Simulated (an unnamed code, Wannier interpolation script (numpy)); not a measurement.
# MnSe: Hall response under strain

Aim: follow the Hall conductivities of MnSe as the cell is strained.

Calculated with the unnamed code; PBE, plane waves, spinors with spin–orbit coupling; Wannier interpolation.

Report form: the programs' logs are mostly left out.

The database entry behind the starting cell is an old determination (1938), so it need not match the best structure at ambient conditions.

## Step 1: Starting point

Symmetry: F-43m, No. 216, cubic system. The conventional cell has a = 5.820 Å, b = 5.820 Å, c = 5.820 Å, α = 90.00°, β = 90.00°, γ = 90.00°. Nearest to Mn lie 4 Se at 2.52 Å. Nearest to Se lie 4 Mn at 2.52 Å. Farther neighbours and most contacts between anions are not listed.

The cell is taken from the Crystallography Open Database. 

## Step 2: SCF on spinors, the unnamed code

Anomalous and spin Hall currents need spin–orbit coupling here, so the states are spinors from the start. The run fixes the density and the energy scale for the windows of the Wannier step. With the coupling on, the direction of the moments lowers the symmetry and decides which components may be finite. A path through the zone is solved too, as a test for the model.

Starting order: parallel moments, majority spin along (0.00, 1.00, 0.00).

Contents of input.yaml:

```yaml
crystal:
  lattice:
    - [0.0, 2.91, 2.91]
    - [2.91, 0.0, 2.91]
    - [2.91, 2.91, 0.0]
  atoms:
    - { symbol: Mn, position: [0.0, 0.0, 0.0], spin: 4.5, spin_axis: [0.0, 1.0, 0.0] }
    - { symbol: Se, position: [0.25, 0.25, 0.25] }
kpoints:
  mp_grid: { grid: [6, 6, 6] }
  band_path:
    path:
      - [0.0, 0.0, 0.0]
      - [-0.5, -0.5, 0.0]
      - [-0.375, -0.375, 0.25]
      - [-0.375, 0.0, 0.375]
      - [0.0, 0.0, 0.0]
      - [0.0, 0.0, 0.5]
    npoints: 15
scf:
  occupations: { method: fermi_dirac, width: 0.05 }
  n_extra_bands: 9
  max_iter: 120
hamiltonian:
  xc: pbe
  pseudopotentials: { kind: nc_fr }
magnetization:
  noncollinear: true
  spin_orbit: true
basis:
  ecutwfc: 1040.0
output:
  write_bands: true
  eigenvalues: true
checkpoint:
  write: ck
```

On the command line:

```
dft run input.yaml --threads 2 --pin off --max-ram 5120MiB --backend cpu --events-out ev --progress --plain --runs-dir out
```

Elapsed: 67 s, on 2 threads of Arm Neoverse V1, shared host; peak memory 0.79 GiB.

Numbers from this step:

```yaml
fermi_energy: 8.634 eV
magnetization: 4.928 μB
```

The run ends ferromagnetic, in the typed pattern.

The cutoff lies under the one recommended for these potentials, to save time; total energies need not be converged at it.

## Step 3: Overlaps and projections

The dense sums are done on a tight-binding model made from this coarse mesh. The frozen window covers the Fermi energy, where the model has to be best; the outer window reaches high to give the trial orbitals states to project on.

Trial orbitals: Mn 4s, Mn 3d, Se 4s and Se 4p (20 spinor functions). The windows are counted from the Fermi energy of the run before: outer to 10.3 eV above it, frozen to 2.5 eV.

input.yaml, the sections that differ from step 2:

```yaml
kpoints:
  mp_grid: { grid: [6, 6, 6] }
checkpoint:
  read: ck
  post_process_only: true
output:
  wannier:
    kmesh: [4, 4, 4]
    projections:
      - { species: Mn, l: s, shell: 4 }
      - { species: Mn, l: d, shell: 3 }
      - { species: Se, l: s, shell: 4 }
      - { species: Se, l: p, shell: 4 }
    seedname: w
    disentanglement: { window: [-5.51, 18.96], frozen_window: [-5.51, 11.16] }
# crystal, scf, hamiltonian, magnetization, basis: as in step 2
```

Elapsed: 62 s, on 2 threads; peak memory 0.71 GiB.

The run warns that some states missed the solver's threshold; the test on the path below shows whether that reached the model.

The run wrote the overlaps, projections and energies for the next step.

## Step 4: Sums over the zone

The Berry curvature peaks sharply where spin–orbit coupling splits states near the Fermi energy, so the sum is repeated on finer meshes, and a temperature smooths the occupation step.

A script picks the subspace from the projections, lowers the spread by a short descent, and takes spin and orbital operators from the orthonormalised projections. Pairs of states closer than 0.02 eV are damped in the spin and orbital sums (the key broadening serves the optics alone). Meshes are rounded to multiples of the Wannier mesh, and the results are averaged over the point group, which imposes its zeros and equalities. The tops of the windows are set anew from the energies on the Wannier mesh. Vectors are given as (σ_yz, σ_zx, σ_xy). The axis is that of the majority spin, which the programs print as a positive magnetization (up less down electrons); the magnetic moment of electrons points against their spin, so papers that count along it give the other sign.

Contents of berry.in:

```
seed = w
model = projections
fermi_energy = 8.63442
temperature = 300
threads = 2
electrons = 13
moments = -0.000 4.081 -0.000  0.000 0.177 0.000
meshes = 20 20 20  40 40 40  64 64 64
reduce_mesh = true
outer_window = -5.51 18.37
frozen_window = -5.51 11.56
subspace_iterations = 15
spread_steps = 150
start = atomic
broadening = 0.1
plane = -0.5 -0.0 -0.5  1 0 0  0 0 1
plane_points = 61
node_window = 0.2
node_mesh = 14
tight_binding_limit = true
bands_file = bands.tsv
path = 0 0 0  -0.5 -0.5 0  -0.375 -0.375 0.25  -0.375 -0 0.375  0 0 0  0 0 0.5
check_window = 1.5
```

On the command line:

```
python berry.py berry.in
```

Run time: 31 s. Hardware: 2 threads; peak memory 0.14 GiB.

The model follows the run's bands within 1.5 eV of the Fermi energy to 26 meV r.m.s. and 218 meV at worst, inside the 50 and 400 meV that were set as limits.

On the meshes from coarse to fine the Hall conductivity along the spin axis at 300 K reads -36, -38 and -29 S/cm. The value is small, and the last step changes it by about 9.

On the meshes from coarse to fine the spin Hall component y:zx at 300 K reads 17, 15 and 15 (hbar/e) S/cm. The value is small.

T = 300 K, mesh [64, 64, 64]. The anomalous Hall conductivity, zx by shift of the Fermi energy, zero at the neutral filling:

| shift of the Fermi energy (eV) | anomalous Hall conductivity, zx (S/cm) |
| --- | --- |
| -1.50 | -141 |
| -1.40 | -173 |
| -1.35 | -190 |
| -1.25 | -231 |
| -1.20 | -255 |
| -1.10 | -314 |
| -1.00 | -381 |
| -0.95 | -401 |
| -0.85 | -282 |
| -0.75 | -79.4 |
| -0.70 | -39 |
| -0.60 | -7.1 |
| -0.55 | -0.3 |
| -0.45 | 5.6 |
| -0.35 | 7.2 |
| -0.30 | 7.3 |
| -0.20 | 5.7 |
| -0.10 | -3.8 |
| -0.05 | -12.8 |
| 0.00 | -29 |
| 0.05 | -54.5 |
| 0.10 | -84.1 |
| 0.20 | -97.5 |
| 0.30 | -79.4 |
| 0.35 | -90.2 |
| 0.45 | -143 |
| 0.55 | -280 |
| 0.60 | -412 |
| 0.70 | -526 |
| 0.75 | -527 |
| 0.85 | -190 |
| 0.95 | 423 |
| 1.00 | 442 |
| 1.10 | 245 |
| 1.20 | 87.4 |
| 1.25 | 93.2 |
| 1.35 | 86.4 |
| 1.40 | 120 |
| 1.50 | 187 |

T = 300 K, mesh [64, 64, 64]. Spin Hall conductivity, y:zx against shift of the Fermi energy, zero at the neutral filling:

| shift of the Fermi energy (eV) | spin Hall conductivity, y:zx ((hbar/e) S/cm) |
| --- | --- |
| -1.50 | 69.7 |
| -1.40 | 84 |
| -1.35 | 92.7 |
| -1.25 | 114 |
| -1.20 | 126 |
| -1.10 | 154 |
| -1.00 | 185 |
| -0.95 | 194 |
| -0.85 | 139 |
| -0.75 | 47.1 |
| -0.70 | 28.4 |
| -0.60 | 13.3 |
| -0.55 | 9.9 |
| -0.45 | 6.8 |
| -0.35 | 5.7 |
| -0.30 | 5.4 |
| -0.20 | 5.6 |
| -0.10 | 9.4 |
| -0.05 | 12.3 |
| 0.00 | 14.8 |
| 0.05 | 17 |
| 0.10 | 20.8 |
| 0.20 | 5.9 |
| 0.30 | -27.3 |
| 0.35 | -37.9 |
| 0.45 | -63 |
| 0.55 | -124 |
| 0.60 | -182 |
| 0.70 | -222 |
| 0.75 | -202 |
| 0.85 | -61.8 |
| 0.95 | 168 |
| 1.00 | 187 |
| 1.10 | 107 |
| 1.20 | 46.8 |
| 1.25 | 48.5 |
| 1.35 | 44.4 |
| 1.40 | 61 |
| 1.50 | 92.3 |

## Step 5: SCF on spinors, the unnamed code

The cell is changed (volume strain -0.060, counted from the unstrained cell), and the chain is run anew.

Starting order: parallel moments, majority spin along (0.00, 1.00, 0.00).

The cell differs from the one that the last finished run ended in (a 4.115 → 4.031 Å, b 4.115 → 4.031 Å, c 4.115 → 4.031 Å).

input.yaml, the sections that differ from step 3:

```yaml
crystal:
  lattice:
    - [0.0, 2.85059558, 2.85059558]
    - [2.85059558, 0.0, 2.85059558]
    - [2.85059558, 2.85059558, 0.0]
  atoms:
    - { symbol: Mn, position: [0.0, 0.0, 0.0], spin: 4.5, spin_axis: [0.0, 1.0, 0.0] }
    - { symbol: Se, position: [0.25, 0.25, 0.25] }
kpoints:
  mp_grid: { grid: [6, 6, 6] }
  band_path:
    path:
      - [0.0, 0.0, 0.0]
      - [-0.5, -0.5, 0.0]
      - [-0.375, -0.375, 0.25]
      - [-0.375, 0.0, 0.375]
      - [0.0, 0.0, 0.0]
      - [0.0, 0.0, 0.5]
    npoints: 15
output:
  write_bands: true
  eigenvalues: true
checkpoint:
  write: ck
# scf, hamiltonian, magnetization, basis: as in step 3
```

On the command line:

```
dft run input.yaml --threads 2 --pin off --max-ram 5120MiB --backend cpu --events-out ev --progress --plain --runs-dir out
```

Elapsed: 61 s, on 2 threads; peak memory 0.76 GiB.

This step gave:

* Fermi energy: 9.365 eV
* magnetization: 4.743 μB

The run ends ferromagnetic, in the typed pattern.

## Step 6: The Wannier set

The Wannier step is made anew for this run.

Trial orbitals: Mn 4s, Mn 3d, Se 4s and Se 4p (20 spinor functions). The windows are counted from the Fermi energy of the run before: outer to 10.6 eV above it, frozen to 2.7 eV.

input.yaml, the sections that differ from step 5:

```yaml
kpoints:
  mp_grid: { grid: [6, 6, 6] }
checkpoint:
  read: ck
  post_process_only: true
output:
  wannier:
    kmesh: [4, 4, 4]
    projections:
      - { species: Mn, l: s, shell: 4 }
      - { species: Mn, l: d, shell: 3 }
      - { species: Se, l: s, shell: 4 }
      - { species: Se, l: p, shell: 4 }
    seedname: w
    disentanglement:
      window: [-5.04, 19.97]
      frozen_window: [-5.04, 12.09]
      conv_tol: 1.0e-07
      mix: 1.0
    minimise: true
    conv_tol: 1.0e-05
    max_iter: 1500
    write_tb: true
    ahc: { kmesh: [16, 16, 16], sigma_tolerance_s_per_cm: 50.0 }
# crystal, scf, hamiltonian, magnetization, basis: as in step 5
```

The job ended after 69 s (2 threads; peak memory 0.68 GiB).

Numbers from this step:

- gauge-invariant spread: 22.18 Å²
- total spread: 26.52 Å²
- line searches of the spread: 66
- subspace iterations: 58
- mean miss of frozen states between mesh points: 0.007212 eV

The run warns that some states missed the solver's threshold; the test on the path below shows whether that reached the model.

## Step 7: Berry-phase sums

The script again builds its own model from the overlaps and sums it.

Contents of berry.in:

```
seed = w
model = projections
fermi_energy = 9.36533
temperature = 300
threads = 2
electrons = 13
moments = -0.000 3.960 0.000  -0.000 0.179 0.000
meshes = 20 20 20  44 44 44  64 64 64
reduce_mesh = true
outer_window = -5.04 19.46
frozen_window = -5.04 12.37
subspace_iterations = 15
spread_steps = 150
start = atomic
broadening = 0.1
plane = -0.0 -0.5 -0.5  0 1 0  0 0 1
plane_points = 61
node_window = 0.2
node_mesh = 14
tight_binding_limit = true
bands_file = bands.tsv
path = 0 0 0  -0.5 -0.5 0  -0.375 -0.375 0.25  -0.375 -0 0.375  0 0 0  -0 -0 0.5
check_window = 1.5
```

On the command line:

```
python berry.py berry.in
```

The job ended after 34 s (2 threads; peak memory 0.15 GiB; 61 s of CPU time).

Counting electrons on the dense mesh moves the Fermi energy by -34 meV from the typed one; the mesh and smearing of the self-consistent run and the miss of the model all enter. All sums of the script use the moved value.

The model follows the run's bands within 1.5 eV of the Fermi energy to 23 meV r.m.s. and 86 meV at worst, inside the 50 and 400 meV that were set as limits.

On the meshes from coarse to fine the Hall conductivity along the spin axis at 300 K reads -12, -1 and -2 S/cm. The value is small, and the last step changes it by about 2.

On the meshes from coarse to fine the spin Hall component y:zx at 300 K reads -10, -15 and -14 (hbar/e) S/cm. The value is small, and the last step changes it by about 0.7.

## Step 8: The other members

The remaining members follow the same steps, on meshes that follow the cell. Their meshes and the values on the three meshes of the zone sum are listed; a run whose values don't stand shows the reason.

| run | SCF mesh | Wannier mesh | finest sum | net moment (μB) | Hall value where the run is magnetic, else spin Hall, on the three meshes |
| --- | --- | --- | --- | --- | --- |
| axial strain -0.020 | 6×6×6 | 4×4×4 | 64×64×64 | 4.93 | -102, -128, -97 |
| volume strain +0.060 | 6×6×6 | 4×4×4 | 72×72×72 | 4.98 | the electron count at the typed Fermi energy is off |
| volume strain +0.030 | 6×6×6 | 4×4×4 | 60×60×60 | 4.97 | -73, -190, -68 |

## Step 9: Side by side

| run | Hall conductivity along the spin axis (S/cm) | spin Hall conductivity ((hbar/e) S/cm) | miss along the path near the Fermi energy, r.m.s. (eV) | core-minutes |
| --- | --- | --- | --- | --- |
| unstrained | -29 | 15 | 0.0264 | 5.3 |
| volume strain -0.060 | -2 | -14 | 0.0232 | 5.5 |
| axial strain -0.020 | -97 | 50 | 0.0269 | 5.2 |
| volume strain +0.030 | -68 | 34 | 0.0265 | 5.4 |

The runs together. Anomalous Hall conductivity against shift of the Fermi energy, zero at the neutral filling:

| shift of the Fermi energy (eV) | unstrained (S/cm) | volume strain -0.060 (S/cm) | axial strain -0.020 (S/cm) | volume strain +0.030 (S/cm) |
| --- | --- | --- | --- | --- |
| -1.4 | -173 | -152 | -99.3 | -203 |
| -1.2 | -255 | -179 | -159 | -316 |
| -1.0 | -381 | -233 | -304 | -409 |
| -0.8 | -160 | -331 | -176 | -57.2 |
| -0.6 | -7.10 | -263 | -38.5 | -0.400 |
| -0.4 | 6.8 | -15.1 | -29 | 5.4 |
| -0.2 | 5.7 | 11.8 | -37.6 | -8.3 |
| 0.0 | -29.0 | -2.30 | -96.7 | -68.4 |
| 0.2 | -97.5 | -37.9 | -116 | -47.8 |
| 0.4 | -111 | -118 | -121 | -113 |
| 0.6 | -412 | -348 | -467 | -430 |
| 0.8 | -439 | -506 | -311 | -384 |
| 1.0 | 442 | 399 | 363 | 467 |
| 1.2 | 87.4 | 268 | 69.3 | 82.2 |
| 1.4 | 121 | 74.9 | 119 | 161 |

## Step 10: Results

| Quantity | Value |
| --- | --- |
| Hall conductivity along the spin axis, unstrained | -29 S/cm, in doubt |
| Hall conductivity along the spin axis, volume strain -0.060 | -2 S/cm, in doubt |
| Hall conductivity along the spin axis, axial strain -0.020 | -97 S/cm, in doubt |
| Hall conductivity along the spin axis, volume strain +0.030 | -68 S/cm, in doubt |

What this shows: The Hall conductivity along the spin axis spans -97 to -2, but some of these values are in doubt, so no trend is shown. Atoms moved with the cell and were not relaxed. In doubt for unstrained: the Hall value (a trial orbital is missing at some k-point) and the spin Hall value (a trial orbital is missing at some k-point). In doubt for volume strain -0.060: the Hall value (on the coarsest mesh the averaging over the point group removed a part that isn't small against it; a trial orbital is missing at some k-point) and the spin Hall value (a trial orbital is missing at some k-point). In doubt for axial strain -0.020: the Hall value (not converged in the mesh; a trial orbital is missing at some k-point) and the spin Hall value (not converged in the mesh; a trial orbital is missing at some k-point). In doubt for volume strain +0.030: the Hall value (not converged in the mesh; a trial orbital is missing at some k-point) and the spin Hall value (a trial orbital is missing at some k-point). The net moments of the self-consistent runs, an atom, are 2.46 μB (unstrained), 2.37 μB (volume strain -0.060), 2.46 μB (axial strain -0.020), 2.49 μB (volume strain +0.060) and 2.48 μB (volume strain +0.030). The last mesh step of the sums reaches 122 S/cm, and differences under that aren't resolved. Some of the Wannier steps also ran the program's own minimisation, which adds to their cost and isn't used in the sums. Axial strain changes the main axis by the stated share at fixed volume. Only the intrinsic part is computed; wherever there are carriers, scattering adds side-jump and skew parts of either sign. The typed magnetic state was kept; it was not shown to be the lowest, and a real sample may order otherwise.

[Logs and program files are shortened in this print: banners, set-up blocks, solver, clock and traceback lines can be left out without a mark of their own.]

[Logs are printed without paths, hosts, clocks, repeated set-up lines and the standing remarks that a program may print on its own settings, such as how far it seeks lower states.]

[Hosts, paths, dates, database ids (printed as entryN), source tags and the programs' standing remarks are cut or masked in the printed files.]

[Where a cell is said to come from a database of computed structures, the database is the Materials Project.]

[Lattice constants of own cells that a recipe calls measured were typed without a cited source.]
